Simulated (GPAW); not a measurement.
Planning a run of GPAW 26.7.0 on CsGeCl3 (R3m). The input:

```python
import json
import numpy as np
from gpaw.mpi import world
from gpaw.response.g0w0 import G0W0

gw = G0W0('full.gpw',
    filename='gw',
    kpts=[0, 12],
    bands=(15, 19),
    ecut=39,
    nbands=90,
    integrate_gamma='WS',
    ppa=True,
    xc='rALDA',
    fxc_mode='GWG')
gw.calculate()
res = {mode: {k: v for k, v in r.items() if k != 'sigma_eskwn'}
       for mode, r in gw.all_results.items()}

if world.rank == 0:
    with open('result.json', 'w') as f:
        json.dump(res, f, default=lambda x: x.tolist())
```

```sh
mpirun -n 4 gpaw python run.py
```

The stored states that it reads are on a 4×4×4 mesh. The structure is trigonal, space group R3m (No. 160). The conventional cell has a = 7.694 Å, b = 7.694 Å, c = 9.535 Å, α = 90.00°, β = 90.00°, γ = 120.00°. Cs has 12 Cl at 3.86 to 3.90 Å nearest. Nearest to Ge lie 3 Cl at 2.37 Å. Cl has 2 Ge at 2.37 to 3.10 Å and 4 Cs at 3.86 to 3.90 Å nearest. Farther neighbours and most contacts between anions are not listed.

Q: How long will it take on 4 MPI ranks of Arm Neoverse V1, shared host, and how much memory?

It took 2.8 min; on shared hardware allow 83 s to 5.6 min. Peak host memory was 3.2 GiB.

The screening grows as filled bands × empty bands × pairs of k points, times the square of the screening basis for the matrix.

[Paths, hosts, dates, memory and timing lines, banners, echoed tables and standing remarks are left out of the program output.]

[Logs are printed without paths, hosts, clocks, repeated set-up lines and the standing remarks that a program may print on its own settings, such as how far it seeks lower states.]

[Runs of the session that timed out or met a known fault of the program may be left out.]

[Hosts, paths, dates, database ids (printed as entryN), source tags and the programs' standing remarks are cut or masked in the printed files.]
